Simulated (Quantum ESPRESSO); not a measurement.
# CaF2 (Fluorite): zone-centre phonons

Which modes does CaF2 (Fluorite) have at the zone centre?

Program: Quantum ESPRESSO 7.5. Level of theory: DFT LDA, scalar-relativistic, plane waves, PseudoDojo norm-conserving pseudopotentials. Results are calculated unless marked as measured.

**What experiment says.**

“Microwave characterisation of CaF2 at cryogenic temperatures using a dielectric resonator technique” (2012, arxiv:1209.0110) reports for CaF2, fluorite, by TE011 dielectric resonator (Bridgman-grown crystal machined into a cylinder, 15 K): static dielectric constant (real relative permittivity at 29.25 GHz, 15 K) 6.483 ± 0.026 [Microwave value at 29.25 GHz; abstract gives 6.484 at 15 K; uncertainty dominated by …].

## (1) Set-up

Symmetry: Fm-3m, No. 225, cubic system. Conventional cell: a = 5.462 Å, b = 5.462 Å, c = 5.462 Å, α = 90.00°, β = 90.00°, γ = 90.00°. Ca has 8 F at 2.37 Å nearest. Nearest to F lie 4 Ca at 2.37 Å. Farther neighbours and most contacts between anions are not listed.

## (2) A probe with smearing

Before anything dear is run, a loose run with smearing shows whether this is a metal and how far the cell is from rest.

File probe.in:

```
 &control
    calculation='scf',
    prefix='x',
    outdir='./tmp',
    pseudo_dir='./pseudo',
    tprnfor=.true.,
    tstress=.true.,
    verbosity='high',
 /
 &system
    ibrav=0,
    nat=3,
    ntyp=2,
    ecutwfc=84.0,
    occupations='smearing',
    smearing='gaussian',
    degauss=0.01,
 /
 &electrons
    conv_thr=1.0d-07,
    mixing_beta=0.7,
    electron_maxstep=100,
 /
ATOMIC_SPECIES
 Ca     40.0780  Ca.upf
 F      18.9984  F.upf
CELL_PARAMETERS angstrom
     0.000000000    2.731000000    2.731000000
     2.731000000    0.000000000    2.731000000
     2.731000000    2.731000000    0.000000000
ATOMIC_POSITIONS crystal
 Ca     0.000000000   0.000000000   0.000000000
 F      0.250000000   0.250000000   0.250000000
 F      0.750000000   0.750000000   0.750000000
K_POINTS automatic
 6 6 6 0 0 0
```

On the command line:

```bash
> OMP_NUM_THREADS=1 mpirun -n 4 pw.x -nk 4 -in probe.in > probe.out
```

The program printed:

```text
[banners, grids, parts of the stress and lines that vanish by symmetry left out]
Program PWSCF v.7.5
     Message from routine setup:
     using ibrav=0 with symmetry is DISCOURAGED, use correct ibrav instead
[...]
kinetic-energy cutoff     =      84.0000  Ry
     charge density cutoff     =     336.0000  Ry
     scf convergence threshold =      1.0E-07
[...]
Exchange-correlation= SLA  PW   NOGX NOGC
                           (   1   4   0   0   0   0   0)
[...]
48 Sym. Ops., with inversion, found
[...]
(     0          1          0      )
                  (     0          0          1      )
[...]
( -0.0000000  1.0000000  0.0000000 )
                  ( -0.0000000  0.0000000  1.0000000 )
[...]
(     1          0         -1      )
                  (     0          0         -1      )
[...]
(    -1          1          0      )
                  (     0          1         -1      )
[...]
( -1.0000000  0.0000000 -0.0000000 )
                  ( -0.0000000  1.0000000 -0.0000000 )
[...]
number of k points=    16  Gaussian smearing, width (Ry)=  0.0100
[...]
End of self-consistent calculation
[...]
the Fermi energy is     9.3546 ev
!    total energy              =    -176.20077868 Ry
[...]
convergence has been achieved in   8 iterations
[...]
atom    1 type  1   force =     0.00000000    0.00000000   -0.00000000
     atom    2 type  2   force =     0.00000000    0.00000000    0.00000000
     atom    3 type  2   force =     0.00000000    0.00000000    0.00000000
[...]
Total force =     0.000000     Total SCF correction =     0.000000
[...]
total   stress  (Ry/bohr**3)                   (kbar)     P=      -67.52
[...]
XML data file, charge density, pseudopotentials, collected wavefunctions

   JOB DONE.
```

Wall time 3.1 s (4 MPI ranks of Intel Xeon 6975P-C (Granite Rapids), shared host); 12 s of CPU time.

Read from the output:

| Item | Value |
| --- | --- |
| volume per atom | 13.58 Å³ |
| pressure | -6.752 GPa |
| gap on the k-mesh | 6.947 eV |

A gap of 6.9 eV opens on this mesh, so the crystal is taken as an insulator; the start stands at -6.8 GPa.

## (3) Relaxing the cell and atoms

The relaxation runs at a cutoff a fifth above that of the response, since stress converges more slowly with the basis than frequencies do. Forces and stress are brought to rest with tight thresholds.

File relax.in:

```
 &control
    calculation='vc-relax',
    prefix='x',
    outdir='./tmp',
    pseudo_dir='./pseudo',
    tprnfor=.true.,
    tstress=.true.,
    forc_conv_thr=2.0d-05,
    etot_conv_thr=1.0d-07,
    nstep=40,
 /
 &system
    ibrav=0,
    nat=3,
    ntyp=2,
    ecutwfc=101,
    occupations='fixed',
    nbnd=14,
 /
 &electrons
    conv_thr=1.0d-11,
    mixing_beta=0.7,
    electron_maxstep=100,
 /
 &ions
 /
 &cell
    press_conv_thr=0.2,
 /
ATOMIC_SPECIES
 Ca     40.0780  Ca.upf
 F      18.9984  F.upf
CELL_PARAMETERS angstrom
     0.000000000    2.731000000    2.731000000
     2.731000000    0.000000000    2.731000000
     2.731000000    2.731000000    0.000000000
ATOMIC_POSITIONS crystal
 Ca     0.000000000   0.000000000   0.000000000
 F      0.250000000   0.250000000   0.250000000
 F      0.750000000   0.750000000   0.750000000
K_POINTS automatic
 6 6 6 0 0 0
```

On the command line:

```bash
> OMP_NUM_THREADS=1 mpirun -n 4 pw.x -nk 4 -in relax.in > relax.out
```

The program printed:

```text
[banners, grids, parts of the stress and lines that vanish by symmetry left out]
[banner, memory and clock lines left out]
Program PWSCF v.7.5

[...]
kinetic-energy cutoff     =     101.0000  Ry
     charge density cutoff     =     404.0000  Ry
     scf convergence threshold =      1.0E-11
[...]
energy convergence thresh.=      1.0E-07
     force convergence thresh. =      2.0E-05
     press convergence thresh. =      2.0E-01
     Exchange-correlation= SLA  PW   NOGX NOGC
                           (   1   4   0   0   0   0   0)
[...]
48 Sym. Ops., with inversion, found
[...]
number of k points=    16
[...]
End of self-consistent calculation
[...]
highest occupied, lowest unoccupied level (ev):     2.9672    9.9147
!    total energy              =    -176.20082588 Ry
[...]
convergence has been achieved in  11 iterations
[...]
atom    1 type  1   force =     0.00000000   -0.00000000   -0.00000000
     atom    2 type  2   force =     0.00000000    0.00000000    0.00000000
     atom    3 type  2   force =     0.00000000    0.00000000    0.00000000
     Total force =     0.000000     Total SCF correction =     0.000000
[...]
total   stress  (Ry/bohr**3)                   (kbar)     P=      -67.04
[...]
number of bfgs steps    =   0
[...]
CELL_PARAMETERS (angstrom)
[...]
ATOMIC_POSITIONS (crystal)
Ca              -0.0000000000        0.0000000000        0.0000000000
F                0.2500000000        0.2500000000        0.2500000000
F                0.7500000000        0.7500000000        0.7500000000
[...]
New effective cutoffs (rho, wfc):  412.52  103.34
[...]
End of self-consistent calculation
[...]
highest occupied, lowest unoccupied level (ev):     3.3076   10.4606
!    total energy              =    -176.20426147 Ry
[...]
convergence has been achieved in   7 iterations
[...]
atom    1 type  1   force =    -0.00000000   -0.00000000    0.00000000
     atom    2 type  2   force =     0.00000000    0.00000000    0.00000000
     atom    3 type  2   force =     0.00000000    0.00000000   -0.00000000
     Total force =     0.000000     Total SCF correction =     0.000000
[...]
total   stress  (Ry/bohr**3)                   (kbar)     P=      -40.87
[...]
number of bfgs steps    =   1
[...]
CELL_PARAMETERS (angstrom)
[...]
ATOMIC_POSITIONS (crystal)
Ca              -0.0000000000        0.0000000000        0.0000000000
[...]
New effective cutoffs (rho, wfc):  426.90  106.94
[...]
End of self-consistent calculation
[...]
highest occupied, lowest unoccupied level (ev):     3.8427   11.3137
!    total energy              =    -176.20588839 Ry
[...]
convergence has been achieved in   9 iterations
[...]
atom    1 type  1   force =    -0.00000000   -0.00000000    0.00000000
     atom    2 type  2   force =     0.00000000   -0.00000000    0.00000000
     atom    3 type  2   force =    -0.00000000    0.00000000   -0.00000000
     Total force =     0.000000     Total SCF correction =     0.000000
[...]
total   stress  (Ry/bohr**3)                   (kbar)     P=        7.23
[...]
number of bfgs steps    =   2
[...]
CELL_PARAMETERS (angstrom)
[...]
ATOMIC_POSITIONS (crystal)
[...]
New effective cutoffs (rho, wfc):  424.75  106.40
[...]
End of self-consistent calculation
[...]
highest occupied, lowest unoccupied level (ev):     3.7621   11.1854
!    total energy              =    -176.20593129 Ry
[...]
convergence has been achieved in   8 iterations
[...]
atom    1 type  1   force =    -0.00000000   -0.00000000   -0.00000000
     atom    2 type  2   force =    -0.00000000    0.00000000   -0.00000000
     atom    3 type  2   force =     0.00000000   -0.00000000    0.00000000
     Total force =     0.000000     Total SCF correction =     0.000000
[...]
total   stress  (Ry/bohr**3)                   (kbar)     P=       -0.58
[...]
number of bfgs steps    =   3
[...]
CELL_PARAMETERS (angstrom)
[...]
ATOMIC_POSITIONS (crystal)
[...]
New effective cutoffs (rho, wfc):  424.91  106.44
[...]
End of self-consistent calculation
[...]
highest occupied, lowest unoccupied level (ev):     3.7680   11.1949
!    total energy              =    -176.20593158 Ry
[...]
convergence has been achieved in   5 iterations
[...]
atom    1 type  1   force =     0.00000000    0.00000000    0.00000000
     atom    2 type  2   force =     0.00000000   -0.00000000    0.00000000
     atom    3 type  2   force =    -0.00000000    0.00000000   -0.00000000
     Total force =     0.000000     Total SCF correction =     0.000000
[...]
total   stress  (Ry/bohr**3)                   (kbar)     P=       -0.01
[...]
number of bfgs steps    =   4
[...]
small trust_radius: resetting bfgs history
[...]
CELL_PARAMETERS (angstrom)
[...]
ATOMIC_POSITIONS (crystal)
[...]
New effective cutoffs (rho, wfc):  424.91  106.44
[...]
End of self-consistent calculation
[...]
highest occupied, lowest unoccupied level (ev):     3.7681   11.1950
!    total energy              =    -176.20593158 Ry
[...]
convergence has been achieved in   2 iterations
[...]
atom    1 type  1   force =    -0.00000000    0.00000000    0.00000000
     atom    2 type  2   force =    -0.00000000   -0.00000000    0.00000000
     atom    3 type  2   force =     0.00000000   -0.00000000    0.00000000
     Total force =     0.000000     Total SCF correction =     0.000000
[...]
total   stress  (Ry/bohr**3)                   (kbar)     P=       -0.00
[...]
bfgs converged in   6 scf cycles and   5 bfgs steps
[...]
End of BFGS Geometry Optimization
     Final enthalpy           =    -176.2059315784 Ry
     File ./tmp/x.bfgs deleted, as requested
[...]
CELL_PARAMETERS (angstrom)
[...]
ATOMIC_POSITIONS (crystal)
[...]
F                0.2500000000        0.2500000000        0.2500000000
F                0.7500000000        0.7500000000        0.7500000000
[...]
Final scf calculation at the relaxed structure.
[...]
kinetic-energy cutoff     =     101.0000  Ry
     charge density cutoff     =     404.0000  Ry
     scf convergence threshold =      1.0E-13
[...]
press convergence thresh. =      2.0E-01
     Exchange-correlation= SLA  PW   NOGX NOGC
                           (   1   4   0   0   0   0   0)
[...]
48 Sym. Ops., with inversion, found
[...]
number of k points=    16
[...]
c_bands:  1 eigenvalues not converged
     c_bands:  1 eigenvalues not converged
[...]
End of self-consistent calculation
[...]
highest occupied, lowest unoccupied level (ev):     3.7681   11.1950
!    total energy              =    -176.20592231 Ry
[...]
convergence has been achieved in  11 iterations
[...]
atom    1 type  1   force =    -0.00000000   -0.00000000   -0.00000000
     atom    2 type  2   force =    -0.00000000   -0.00000000   -0.00000000
     atom    3 type  2   force =    -0.00000000   -0.00000000    0.00000000
     Total force =     0.000000     Total SCF correction =     0.000000
[...]
total   stress  (Ry/bohr**3)                   (kbar)     P=       -0.08
[...]
XML data file, charge density, pseudopotentials, collected wavefunctions
```

Elapsed: 17 s, on 4 MPI ranks; 69 s of CPU time.

Step by step:

| step | energy less that of the first step (eV) | largest force (eV/Å) | pressure (GPa) | volume (Å³) |
| --- | --- | --- | --- | --- |
| 1 | 0.0000 | 0.0000 | -6.70 | 40.74 |
| 2 | -0.0467 | 0.0000 | -4.09 | 39.36 |
| 3 | -0.0689 | 0.0000 | 0.72 | 37.39 |
| 4 | -0.0695 | 0.0000 | -0.06 | 37.67 |
| 5 | -0.0695 | 0.0000 | 0.00 | 37.65 |
| 6 | -0.0695 | 0.0000 | 0.00 | 37.65 |
| 7 | -0.0693 | 0.0000 | -0.01 | 37.65 |

| conventional cell, symmetrised | before | after | change |
| --- | --- | --- | --- |
| a (Å) | 5.462 | 5.320 | -2.6 % |
| b (Å) | 5.462 | 5.320 | -2.6 % |
| c (Å) | 5.462 | 5.320 | -2.6 % |
| volume (Å³/atom) | 13.58 | 12.55 | -7.6 % |

Final coordinates:

```xyz
3
Lattice="0.0000 2.6602 2.6602 2.6602 0.0000 2.6602 2.6602 2.6602 0.0000" Properties=species:S:1:pos:R:3 pbc="T T T"
Ca    0.0000    0.0000    0.0000
F     1.3301    1.3301    1.3301
F     3.9903    3.9903    3.9903
```

The last row of the table of steps is pw.x's closing run on a basis chosen anew for the final cell, so its energy can jump.

This step gave:

| Property | Result |
| --- | --- |
| volume per atom | 12.55 Å³ |
| pressure | -0.008 GPa |
| gap on the k-mesh | 7.427 eV |

The volume changes by -7.6 % from the cell with which this run began.

## (4) Ground state

Perturbation theory inherits every error of the wavefunctions, so the threshold is set near the limit of the arithmetic. With a gap, occupations are fixed, which also allows the response to an electric field.

File scf.in:

```
 &control
    calculation='scf',
    prefix='x',
    outdir='./tmp',
    pseudo_dir='./pseudo',
    tprnfor=.true.,
    tstress=.true.,
 /
 &system
    ibrav=0,
    nat=3,
    ntyp=2,
    ecutwfc=84.0,
    occupations='fixed',
    nbnd=14,
 /
 &electrons
    conv_thr=1.0d-12,
    mixing_beta=0.7,
    electron_maxstep=100,
 /
ATOMIC_SPECIES
 Ca     40.0780  Ca.upf
 F      18.9984  F.upf
CELL_PARAMETERS angstrom
     0.000000000    2.660210958    2.660210958
     2.660210958    0.000000000    2.660210958
     2.660210958    2.660210958    0.000000000
ATOMIC_POSITIONS crystal
 Ca     0.000000000   0.000000000   0.000000000
 F      0.250000000   0.250000000   0.250000000
 F      0.750000000   0.750000000   0.750000000
K_POINTS automatic
 6 6 6 0 0 0
```

On the command line:

```bash
> OMP_NUM_THREADS=1 mpirun -n 4 pw.x -nk 4 -in scf.in > scf.out
```

The program printed:

```text
[banners, grids, parts of the stress and lines that vanish by symmetry left out]
[banner, memory and clock lines left out]
Program PWSCF v.7.5

[...]
kinetic-energy cutoff     =      84.0000  Ry
     charge density cutoff     =     336.0000  Ry
     scf convergence threshold =      1.0E-12
[...]
Exchange-correlation= SLA  PW   NOGX NOGC
                           (   1   4   0   0   0   0   0)
[...]
48 Sym. Ops., with inversion, found
[...]
number of k points=    16
[...]
End of self-consistent calculation
[...]
highest occupied, lowest unoccupied level (ev):     3.7680   11.1950
!    total energy              =    -176.20587441 Ry
[...]
convergence has been achieved in  13 iterations
[...]
atom    1 type  1   force =     0.00000000    0.00000000   -0.00000000
     atom    2 type  2   force =     0.00000000    0.00000000    0.00000000
     atom    3 type  2   force =    -0.00000000   -0.00000000   -0.00000000
     Total force =     0.000000     Total SCF correction =     0.000000
[...]
total   stress  (Ry/bohr**3)                   (kbar)     P=       -0.11
[...]
XML data file, charge density, pseudopotentials, collected wavefunctions
```

It took 4.1 s on 4 MPI ranks; 15 s of CPU time.

This step gave:

```yaml
pressure: -0.01100 GPa
```

The cell stands at -0.011 GPa, close enough for phonons.

(Continued in part 2 of 2.)

[Host names and launcher messages were left out of these logs when they were recorded.]

[Logs are printed without paths, hosts, clocks, repeated set-up lines and the standing remarks that a program may print on its own settings, such as how far it seeks lower states.]

[Hosts, paths, dates, database ids (printed as entryN), source tags and the programs' standing remarks are cut or masked in the printed files.]
